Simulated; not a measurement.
All by the program, PBE, independent particles, without spin-orbit coupling, without spin polarisation; meshes and broadenings differ.

**Question.** Order these by electronic dielectric constant ε∞ (mean of the axes), highest first.
A. K2MgS2 (I4/mmm), 34.8 Å³ an atom
B. Sn2SO (P1), 23.9 Å³ an atom
C. KTlSO (R3m), 21.1 Å³ an atom
D. RbS3Br (R3m), 35.2 Å³ an atom

**Answer.** B (10.21), C (8.22), D (4.67), A (3.77).

For reference: KTlSO, least direct gap 0.24 eV, ε∞ = 8.99 along the first axis, strongest peak along the first axis at 4.88 eV; Sn2SO, least direct gap 1.30 eV, ε∞ = 11.07 along the first axis, strongest peak along the first axis at 3.18 eV; K2MgS2, least direct gap 1.61 eV, ε∞ = 3.51 along the first axis, strongest peak along the first axis at 6.84 eV; RbS3Br, least direct gap 1.64 eV, ε∞ = 5.52 along the first axis, strongest peak along the first axis at 5.60 eV.

Cells made by substitution are models, which may or may not match a known phase.

Measured cost of this study's runs, whether or not they are used above (PBE, cutoff 420 eV), on shared hosts:

| run | formula | atoms | k-mesh | dense mesh | hardware | wall time |
| --- | --- | --- | --- | --- | --- | --- |
| cell relaxation | KTlSO | 4 | 7×7×7 | – | 4 threads of AMD EPYC 7B13 (Zen 3) | 15 s |
| SCF and bands | KTlSO | 4 | 7×7×7 | – | 4 threads of AMD EPYC 7B13 (Zen 3) | 3.3 s |
| SCF and optical response | KTlSO | 4 | 7×7×7 | 10×10×10 | 4 threads of AMD EPYC 7B13 (Zen 3) | 64 s |
| cell relaxation | Sn2SO | 4 | 6×6×3 | – | 4 threads of Arm Neoverse V2 | 3 min |
| SCF and bands | Sn2SO | 4 | 5×7×4 | – | 4 threads of Arm Neoverse V2 | 7.9 s |
| SCF and optical response | Sn2SO | 4 | 5×7×4 | 8×10×6 | 4 threads of Arm Neoverse V2 | 3.1 min |
| cell relaxation | K2MgS2 | 5 | 7×7×7 | – | 4 threads of AMD EPYC 7R43 (Zen 3) | 15 s |
| SCF and bands | K2MgS2 | 5 | 7×7×7 | – | 4 threads of AMD EPYC 7R43 (Zen 3) | 3.6 s |
| SCF and optical response | K2MgS2 | 5 | 7×7×7 | 10×10×10 | 4 threads of AMD EPYC 7R43 (Zen 3) | 77 s |
| cell relaxation | RbS3Br | 5 | 4×4×4 | – | 2 threads of Arm Neoverse V1 | 63 s |
| SCF and bands | RbS3Br | 5 | 4×4×4 | – | 2 threads of AMD EPYC 9R45 (Zen 5) | 2.9 s |
| SCF and optical response | RbS3Br | 5 | 4×4×4 | 6×6×6 | 2 threads of AMD EPYC 9R45 (Zen 5) | 29 s |
